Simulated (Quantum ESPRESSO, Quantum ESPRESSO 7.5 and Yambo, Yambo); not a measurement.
# TePb (Fm-3m): G0W0 with Yambo, start to end

How does a plane-wave GW calculation on TePb (Fm-3m) run from the first input to the gap?

Calculated with Quantum ESPRESSO 7.5 and Yambo 5.3.0; PBE and many-body steps on it, plane waves.

**What was measured.**

- Gap 0.19 eV: direct gap at L; earlier experiment (Expt. column of Table 1); 4 K; bulk crystal (literature value) (quoted in “Electronic band structure of epitaxial PbTe (111) thin films observed by angle-resolved photoemission spectroscopy”, 2017, arxiv:1704.07516).

- Gap 0.37 eV: thermally activated gap from Seebeck maximum; Seebeck coefficient maximum; bulk crystal (Bridgman-grown p-type crystal, maximum near 450-500 K) (“Site-Specific Contributions to the Band Inversion in a Topological Crystalline Insulator”, 2015, arxiv:1506.06328).

- Gap 0.32 eV: direct gap at L; earlier experiment (Expt. column of Table 1); 300 K; bulk crystal (literature value) (quoted in “Electronic band structure of epitaxial PbTe (111) thin films observed by angle-resolved photoemission spectroscopy”, 2017, arxiv:1704.07516).

### Step 1. Set-up

It takes space group Fm-3m (No. 225, cubic). The conventional cell has a = 6.462 Å, b = 6.462 Å, c = 6.462 Å, α = 90.00°, β = 90.00°, γ = 90.00°. Te has 6 Pb at 3.23 Å nearest. Nearest to Pb lie 6 Te at 3.23 Å. Farther neighbours and most contacts between anions are not listed.

Structure file:

```cif
data_structure
_symmetry_space_group_name_H-M 'Fm-3m'
_symmetry_Int_Tables_number 225
_cell_length_a 6.4620
_cell_length_b 6.4620
_cell_length_c 6.4620
_cell_angle_alpha 90.000
_cell_angle_beta 90.000
_cell_angle_gamma 90.000
_cell_volume 269.84
loop_
_atom_site_label
_atom_site_type_symbol
_atom_site_symmetry_multiplicity
_atom_site_Wyckoff_symbol
_atom_site_fract_x
_atom_site_fract_y
_atom_site_fract_z
_atom_site_occupancy
Te1 Te 4 b 0.50000 0.00000 0.00000 1
Pb1 Pb 4 a 0.00000 0.00000 0.00000 1
```

The cell and positions come from the Crystallography Open Database and are kept as given unless a step says otherwise. Spin-orbit coupling is left out unless a step names it.

### Step 2. Ground state

This step: Quantum ESPRESSO 7.5; DFT, PBE, plane waves, norm-conserving pseudopotentials.

The ground-state density comes first.

pw.in

```
&control
  calculation = 'scf'
  prefix = 'x'
  outdir = 'o'
  pseudo_dir = 'pseudo'
/
&system
  ibrav = 0
  nat = 2
  ntyp = 2
  ecutwfc = 88.0
  nbnd = 28
  force_symmorphic = .true.
/
&electrons
  conv_thr = 1e-10
  electron_maxstep = 80
  mixing_beta = 0.5
/
ATOMIC_SPECIES
  Te 127.6 Te.upf
  Pb 207.2 Pb.upf
CELL_PARAMETERS angstrom
  -0.0000000000 3.2310000000 3.2310000000
  3.2310000000 0.0000000000 3.2310000000
  3.2310000000 3.2310000000 0.0000000000
ATOMIC_POSITIONS crystal
  Te 0.5000000000 0.5000000000 0.5000000000
  Pb 0.0000000000 0.0000000000 0.0000000000
K_POINTS automatic
  6 6 6 0 0 0
```

Run with:

```bash
> OMP_NUM_THREADS=1 mpirun -n 4 pw.x -nk 4 -in pw.in > pw.out
```

Log:

```text
Program PWSCF v.7.5 starts

     This program is part of the open-source Quantum ESPRESSO suite
     for quantum simulation of materials; please cite
         "P. Giannozzi et al., J. Phys.:Condens. Matter 21 395502 (2009);
         "P. Giannozzi et al., J. Phys.:Condens. Matter 29 465901 (2017);
         "P. Giannozzi et al., J. Chem. Phys. 152 154105 (2020);
     in publications or presentations arising from this work. More details at
     Message from routine setup:
     using ibrav=0 with symmetry is DISCOURAGED, use correct ibrav instead

     G-vector sticks info

     bravais-lattice index     =            0
     lattice parameter (alat)  =       8.6348  a.u.
     unit-cell volume          =     455.2369 (a.u.)^3
     number of atoms/cell      =            2
     number of atomic types    =            2
     number of electrons       =        46.00
     number of Kohn-Sham states=           28
     kinetic-energy cutoff     =      88.0000  Ry
     charge density cutoff     =     352.0000  Ry
     scf convergence threshold =      1.0E-10
     mixing beta               =       0.5000
     number of iterations used =            8  plain     mixing
     Exchange-correlation= PBE
                           (   1   4   3   4   0   0   0)

     celldm(1)=   8.634771  celldm(2)=   0.000000  celldm(3)=   0.000000
     celldm(4)=   0.000000  celldm(5)=   0.000000  celldm(6)=   0.000000

     crystal axes: (cart. coord. in units of alat)
               a(1) = (  -0.000000   0.707107   0.707107 )
               a(2) = (   0.707107   0.000000   0.707107 )
               a(3) = (   0.707107   0.707107   0.000000 )

     reciprocal axes: (cart. coord. in units 2 pi/alat)
               b(1) = ( -0.707107  0.707107  0.707107 )
               b(2) = (  0.707107 -0.707107  0.707107 )
               b(3) = (  0.707107  0.707107 -0.707107 )
     Pseudo is Norm-conserving + core correction, Zval = 24.0
     Generated using ONCVPSP code by D. R. Hamann
     Using radial grid of 1294 points,  8 beta functions with:
     Pseudo is Norm-conserving + core correction, Zval = 22.0
     Generated using ONCVPSP code by D. R. Hamann
     Using radial grid of 1692 points,  7 beta functions with:
     Te               24.00   127.60000     Te( 1.00)
     Pb               22.00   207.20000     Pb( 1.00)

     48 Sym. Ops., with inversion, found

   Cartesian axes

     site n.     atom                  positions (alat units)
         1        Te     tau(   1) = (   0.7071068   0.7071068   0.7071068  )
         2        Pb     tau(   2) = (   0.0000000   0.0000000   0.0000000  )

     number of k points=    16
                       cart. coord. in units 2pi/alat
        k(    1) = (   0.0000000   0.0000000   0.0000000), wk =   0.0092593
        k(    2) = (   0.1178511   0.1178511  -0.1178511), wk =   0.0740741
        k(    3) = (   0.2357023   0.2357023  -0.2357023), wk =   0.0740741
        k(    4) = (  -0.3535534  -0.3535534   0.3535534), wk =   0.0370370
        k(    5) = (   0.2357023   0.0000000  -0.0000000), wk =   0.0555556
        k(    6) = (   0.3535534   0.1178511  -0.1178511), wk =   0.2222222
        k(    7) = (  -0.2357023  -0.4714045   0.4714045), wk =   0.2222222
        k(    8) = (  -0.1178511  -0.3535534   0.3535534), wk =   0.2222222
        k(    9) = (   0.0000000  -0.2357023   0.2357023), wk =   0.1111111
        k(   10) = (   0.4714045   0.0000000  -0.0000000), wk =   0.0555556
     [... 4 further rows ...]
        k(   15) = (  -0.1178511  -0.3535534   0.5892557), wk =   0.2222222
        k(   16) = (  -0.7071068   0.2357023   0.0000000), wk =   0.1111111

     Dense  grid:    50701 G-vectors     FFT dimensions: (  54,  54,  54)

     Initial potential from superposition of free atoms

     starting charge      45.9976, renormalised to      46.0000
     Starting wfcs are   26 randomized atomic wfcs +    2 random wfcs

     per-process dynamical memory:    47.6 Mb

     Self-consistent Calculation

     iteration #  1     ecut=    88.00 Ry     beta= 0.50

     Threshold (ethr) on eigenvalues was too large:
     Diagonalizing with lowered threshold

     total energy              =    -980.61845948 Ry
     estimated scf accuracy    <       0.03309198 Ry

     iteration #  2     ecut=    88.00 Ry     beta= 0.50

     total energy              =    -980.62593978 Ry
     estimated scf accuracy    <       0.00284469 Ry

     iteration #  3     ecut=    88.00 Ry     beta= 0.50

     total energy              =    -980.62653712 Ry
     estimated scf accuracy    <       0.00039763 Ry

     iteration #  4     ecut=    88.00 Ry     beta= 0.50

     total energy              =    -980.62657493 Ry
     estimated scf accuracy    <       0.00001885 Ry

     iteration #  5     ecut=    88.00 Ry     beta= 0.50

     total energy              =    -980.62657834 Ry
     estimated scf accuracy    <       0.00000096 Ry

     iteration #  6     ecut=    88.00 Ry     beta= 0.50

     total energy              =    -980.62657856 Ry
     estimated scf accuracy    <       0.00000004 Ry

     iteration #  7     ecut=    88.00 Ry     beta= 0.50

     total energy              =    -980.62657857 Ry
     estimated scf accuracy    <       0.00000002 Ry

     iteration #  8     ecut=    88.00 Ry     beta= 0.50

     total energy              =    -980.62657858 Ry
     estimated scf accuracy    <          7.7E-10 Ry

     iteration #  9     ecut=    88.00 Ry     beta= 0.50

     End of self-consistent calculation

          k = 0.0000 0.0000 0.0000 (  6375 PWs)   bands (ev):

  -148.2927-129.0559 -98.3157 -98.3157 -98.3157 -70.7414 -70.7414 -70.7414
   -25.5802 -25.5802 -25.5751 -25.5751 -25.5751  -6.1430  -6.1430  -6.1347
    -6.1347  -6.1347  -1.4352   4.9817   9.2393   9.2393   9.2393  14.6642
    14.6642  14.6642  16.4103  16.4103

          k = 0.1179 0.1179-0.1179 (  6321 PWs)   bands (ev):

  -148.2927-129.0559 -98.3157 -98.3157 -98.3157 -70.7414 -70.7414 -70.7414
   -25.5797 -25.5797 -25.5745 -25.5745 -25.5744  -6.1466  -6.1466  -6.1340
    -6.1308  -6.1308  -1.1991   4.2545   9.3109   9.3109   9.6289  13.4867
    13.7295  13.7295  16.2615  16.9212

          k = 0.2357 0.2357-0.2357 (  6345 PWs)   bands (ev):

  -148.2927-129.0559 -98.3157 -98.3157 -98.3157 -70.7414 -70.7414 -70.7414
   -25.5798 -25.5798 -25.5745 -25.5744 -25.5744  -6.1547  -6.1547  -6.1330
    -6.1220  -6.1220  -0.5547   2.8601   9.5241   9.5241  10.2056  12.0489
    12.4407  12.4407  17.2070  18.2944

          k =-0.3536-0.3536 0.3536 (  6322 PWs)   bands (ev):

     [... further k-points ...]

     highest occupied, lowest unoccupied level (ev):    10.5849   11.3227

!    total energy              =    -980.62657858 Ry
     estimated scf accuracy    <          2.1E-11 Ry

     The total energy is the sum of the following terms:
     one-electron contribution =    -667.06104514 Ry
     hartree contribution      =     318.98060391 Ry
     xc contribution           =    -140.32520479 Ry
     ewald contribution        =    -492.22093255 Ry

     convergence has been achieved in   9 iterations

     XML data file, charge density, pseudopotentials, collected wavefunctions

=------------------------------------------------------------------------------=
   JOB DONE.
=------------------------------------------------------------------------------=
```

The job ended after 8.1 s (4 MPI ranks of Intel Xeon 6975P-C (Granite Rapids), shared host; peak memory 0.44 GiB; 32 s of CPU time).

This step gave:

```
total energy               : -13342.1043 eV
gap                        : 0.7378 eV
k of the valence top       : 0, 0, -0.5
k of the conduction bottom : 0, 0, -0.5
least direct gap           : 0.7378 eV
```

The gap is direct, at (0.000, 0.000, -0.500).

### Step 3. Bands along the symmetry lines

The cheap functional maps the bands first; the places of the edges decide which points the dearer methods must see.

pw.in

```
&control
  calculation = 'bands'
  prefix = 'x'
  outdir = 'o'
  pseudo_dir = 'pseudo'
/
&system
  ibrav = 0
  nat = 2
  ntyp = 2
  ecutwfc = 88.0
  nbnd = 29
  force_symmorphic = .true.
/
&electrons
  conv_thr = 1e-9
  electron_maxstep = 80
  diago_full_acc = .true.
  diago_thr_init = 5e-6
/
ATOMIC_SPECIES
  Te 127.6 Te.upf
  Pb 207.2 Pb.upf
CELL_PARAMETERS angstrom
  -0.0000000000 3.2310000000 3.2310000000
  3.2310000000 0.0000000000 3.2310000000
  3.2310000000 3.2310000000 0.0000000000
ATOMIC_POSITIONS crystal
  Te 0.5000000000 0.5000000000 0.5000000000
  Pb 0.0000000000 0.0000000000 0.0000000000
K_POINTS crystal
  50
  0.00000000 0.00000000 0.00000000 1
  0.06250000 0.00000000 0.06250000 1
  0.12500000 0.00000000 0.12500000 1
  0.18750000 0.00000000 0.18750000 1
  0.25000000 0.00000000 0.25000000 1
  0.31250000 0.00000000 0.31250000 1
  0.37500000 0.00000000 0.37500000 1
  0.43750000 0.00000000 0.43750000 1
  0.50000000 0.00000000 0.50000000 1
  0.51562500 0.03125000 0.51562500 1
  0.53125000 0.06250000 0.53125000 1
  0.54687500 0.09375000 0.54687500 1
  0.56250000 0.12500000 0.56250000 1
  0.57812500 0.15625000 0.57812500 1
  0.59375000 0.18750000 0.59375000 1
  0.60937500 0.21875000 0.60937500 1
  0.62500000 0.25000000 0.62500000 1
  0.37500000 0.37500000 0.75000000 1
  0.32812500 0.32812500 0.65625000 1
  0.28125000 0.28125000 0.56250000 1
  0.23437500 0.23437500 0.46875000 1
  0.18750000 0.18750000 0.37500000 1
  0.14062500 0.14062500 0.28125000 1
  0.09375000 0.09375000 0.18750000 1
  0.04687500 0.04687500 0.09375000 1
  0.00000000 0.00000000 0.00000000 1
  0.06250000 0.06250000 0.06250000 1
  0.12500000 0.12500000 0.12500000 1
  0.18750000 0.18750000 0.18750000 1
  0.25000000 0.25000000 0.25000000 1
  0.31250000 0.31250000 0.31250000 1
  0.37500000 0.37500000 0.37500000 1
  0.43750000 0.43750000 0.43750000 1
  0.50000000 0.50000000 0.50000000 1
  0.50000000 0.46875000 0.53125000 1
  0.50000000 0.43750000 0.56250000 1
  0.50000000 0.40625000 0.59375000 1
  0.50000000 0.37500000 0.62500000 1
  0.50000000 0.34375000 0.65625000 1
  0.50000000 0.31250000 0.68750000 1
  0.50000000 0.28125000 0.71875000 1
  0.50000000 0.25000000 0.75000000 1
  0.50000000 0.21875000 0.71875000 1
  0.50000000 0.18750000 0.68750000 1
  0.50000000 0.15625000 0.65625000 1
  0.50000000 0.12500000 0.62500000 1
  0.50000000 0.09375000 0.59375000 1
  0.50000000 0.06250000 0.56250000 1
  0.50000000 0.03125000 0.53125000 1
  0.50000000 0.00000000 0.50000000 1
```

Log:

```text
[banner, memory and clock lines left out]
Program PWSCF v.7.5 starts

     Atomic positions and unit cell read from directory:
     o/x.save/

     Message from routine setup:
     using ibrav=0 with symmetry is DISCOURAGED, use correct ibrav instead

     G-vector sticks info

     bravais-lattice index     =            0
     lattice parameter (alat)  =       8.6348  a.u.
     unit-cell volume          =     455.2369 (a.u.)^3
     number of atoms/cell      =            2
     number of atomic types    =            2
     number of electrons       =        46.00
     number of Kohn-Sham states=           29
     kinetic-energy cutoff     =      88.0000  Ry
     charge density cutoff     =     352.0000  Ry
     Exchange-correlation= PBE
                           (   1   4   3   4   0   0   0)

     celldm(1)=   8.634771  celldm(2)=   0.000000  celldm(3)=   0.000000
     celldm(4)=   0.000000  celldm(5)=   0.000000  celldm(6)=   0.000000

     crystal axes: (cart. coord. in units of alat)
               a(1) = (  -0.000000   0.707107   0.707107 )
               a(2) = (   0.707107   0.000000   0.707107 )
               a(3) = (   0.707107   0.707107   0.000000 )

     reciprocal axes: (cart. coord. in units 2 pi/alat)
               b(1) = ( -0.707107  0.707107  0.707107 )
               b(2) = (  0.707107 -0.707107  0.707107 )
               b(3) = (  0.707107  0.707107 -0.707107 )
     Pseudo is Norm-conserving + core correction, Zval = 24.0
     Generated using ONCVPSP code by D. R. Hamann
     Using radial grid of 1294 points,  8 beta functions with:
     Pseudo is Norm-conserving + core correction, Zval = 22.0
     Generated using ONCVPSP code by D. R. Hamann
     Using radial grid of 1692 points,  7 beta functions with:
     Te               24.00   127.60000     Te( 1.00)
     Pb               22.00   207.20000     Pb( 1.00)

     48 Sym. Ops., with inversion, found

   Cartesian axes

     site n.     atom                  positions (alat units)
         1        Te     tau(   1) = (   0.7071068   0.7071068   0.7071068  )
         2        Pb     tau(   2) = (   0.0000000   0.0000000   0.0000000  )

     number of k points=    50
                       cart. coord. in units 2pi/alat
        k(    1) = (   0.0000000   0.0000000   0.0000000), wk =   0.0400000
        k(    2) = (   0.0000000   0.0883883   0.0000000), wk =   0.0400000
        k(    3) = (   0.0000000   0.1767767   0.0000000), wk =   0.0400000
[...]
[... 38 further rows ...]
        k(   49) = (   0.0441942   0.7071068   0.0000000), wk =   0.0400000
        k(   50) = (   0.0000000   0.7071068   0.0000000), wk =   0.0400000

     Dense  grid:    50701 G-vectors     FFT dimensions: (  54,  54,  54)

     The potential is recalculated from file :
     o/x.save/charge-density

     Starting wfcs are   26 randomized atomic wfcs +    3 random wfcs

     Band Structure Calculation

     End of band structure calculation

          k = 0.0000 0.0000 0.0000 (  6375 PWs)   bands (ev):

  -148.2927-129.0558 -98.3157 -98.3157 -98.3157 -70.7414 -70.7414 -70.7414
   -25.5802 -25.5802 -25.5751 -25.5751 -25.5751  -6.1430  -6.1430  -6.1347
    -6.1347  -6.1347  -1.4352   4.9817   9.2393   9.2393   9.2393  14.6642
    14.6642  14.6642  16.4103  16.4103  16.4103

          k = 0.0000 0.0884 0.0000 (  6315 PWs)   bands (ev):

  -148.2927-129.0558 -98.3157 -98.3157 -98.3157 -70.7414 -70.7414 -70.7414
   -25.5797 -25.5797 -25.5746 -25.5745 -25.5745  -6.1446  -6.1426  -6.1350
[...]
14.6610  14.6610  16.1111  16.6310  16.6310

          k = 0.0000 0.1768 0.0000 (  6326 PWs)   bands (ev):

  -148.2927-129.0558 -98.3157 -98.3157 -98.3157 -70.7414 -70.7414 -70.7414
[...]
14.7023  14.7023  15.5851  17.2182  17.2182

          k =-0.0000 0.2652 0.0000 (  6326 PWs)   bands (ev):

[...]
k = 0.0000 0.4419-0.0000 (  6354 PWs)   bands (ev):

[...]
k =-0.0000 0.5303 0.0000 (  6330 PWs)   bands (ev):

[...]
k = 0.0000 0.6187-0.0000 (  6358 PWs)   bands (ev):

[...]
k = 0.4640 0.4640-0.0000 (  6365 PWs)   bands (ev):

[...]
k = 0.3315 0.3315-0.0000 (  6355 PWs)   bands (ev):

[...]
k = 0.3094 0.7071-0.0000 (  6340 PWs)   bands (ev):

[...]
k = 0.2210 0.7071-0.0000 (  6356 PWs)   bands (ev):

[...]
k = 0.1768 0.7071-0.0000 (  6340 PWs)   bands (ev):

[...]
k = 0.0442 0.7071 0.0000 (  6368 PWs)   bands (ev):

  -148.2927-129.0558 -98.3157 -98.3157 -98.3157 -70.7414 -70.7414 -70.7414
[...]
15.8995  16.0775  17.2616  20.9383  21.3203

          k = 0.0000 0.7071 0.0000 (  6346 PWs)   bands (ev):

  -148.2927-129.0558 -98.3157 -98.3157 -98.3157 -70.7414 -70.7414 -70.7414
   -25.5802 -25.5793 -25.5749 -25.5740 -25.5740  -6.2058  -6.1444  -6.1319
    -6.1090  -6.1090   0.2444   3.2908   6.0913   7.7878   7.7878  13.8880
    16.0585  16.0585  17.2894  20.8542  21.6204

     XML data file, pseudopotentials, collected wavefunctions
```

Elapsed: 5.4 s, on 4 MPI ranks; peak memory 0.35 GiB.

Numbers from this step:

- gap: 0.7378 eV
- k of the valence top: 0.5, 0.5, 0.5
- k of the conduction bottom: 0.5, 0.5, 0.5
- least direct gap: 0.7378 eV

The gap is 0.738 eV, as in the run before at this level.

Electronic bands along the path, in eV, zero at the top of the highest filled band:

```
    point  band 20  band 21  band 22  band 23  band 24  band 25  band 26  band 27
        Γ    -5.60    -1.35    -1.35    -1.35     4.08     4.08     4.08     5.83
  halfway    -6.85    -2.15    -2.15    -1.40     2.60     4.07     4.50     4.50
        X    -7.29    -4.49    -2.80    -2.80     3.30     5.47     5.47     6.70
  halfway    -7.52    -4.40    -2.67    -2.59     3.61     4.91     5.05     6.49
        U    -7.96    -4.11    -2.30    -2.08     3.58     3.79     5.14     5.95
jump to K    -7.96    -4.11    -2.30    -2.08     3.58     3.79     5.14     5.95
  halfway    -7.31    -2.46    -0.76    -0.14     1.34     1.64     4.24     6.13
        Γ    -5.60    -1.35    -1.35    -1.35     4.08     4.08     4.08     5.83
  halfway    -7.02    -1.18    -1.18    -0.65     2.13     2.46     2.46     5.97
        L    -8.59    -0.89    -0.89     0.00     0.74     1.28     1.28     8.39
  halfway    -8.32    -2.77    -2.56    -0.46     1.34     3.57     4.03     6.85
        W    -7.98    -3.78    -3.78    -0.36     1.68     5.23     5.23     6.85
  halfway    -7.66    -4.30    -3.13    -1.85     3.67     3.92     5.79     6.29
        X    -7.29    -4.49    -2.80    -2.80     3.30     5.47     5.47     6.70
```

The electronic bands as a text plot (rows in eV, shown from -8.0 to 5.8 only):

```
    5.5 |++        ++++    +     +++++++++++               ++++++
    5.0 |  ++   +++    ++++ ++                         +++++   +
    4.4 |  +++++        +     +++                      +    + +
    3.8 |++   ++++     ++++      ++++++++             +      ++
    3.2 | +       +++++                  +++         +         ++
    2.7 |     ++           +       ++      ++       ++      +
    2.1 |  ++               ++   ++         +++     +      +
    1.5 |    +                +++            +++++++ ++++++
    0.9 |                                      ++++++
    0.4 |
   -0.2 |    *                *****          **************
   -0.8 |  **               *********      **  *****       **
   -1.4 |**** **           ***     ************   ***
   -2.0 |    ***         ***     **                 **       **
   -2.5 |       ***********     *                    **        **
   -3.1 |                   ****                       *     ****
   -3.7 |         *        *                            *****
   -4.3 |          ********                                 *****
   -4.8 |
   -5.4 |*                            **
   -6.0 | ***                      ***  ***
   -6.6 |    *                   **        *
   -7.1 |     *********         *           *                  **
   -7.7 |              ****   **             **           *****
         Γ           X  U|K            Γ         L        W     X
```

(Continued in part 2 of 3.)

[Paths, hosts, dates, memory and timing lines, banners, echoed tables and standing remarks are left out of the program output.]

[Logs are printed without paths, hosts, clocks, repeated set-up lines and the standing remarks that a program may print on its own settings, such as how far it seeks lower states.]

[Runs of the session that timed out or met a known fault of the program may be left out.]

[Hosts, paths, dates, database ids (printed as entryN), source tags and the programs' standing remarks are cut or masked in the printed files.]
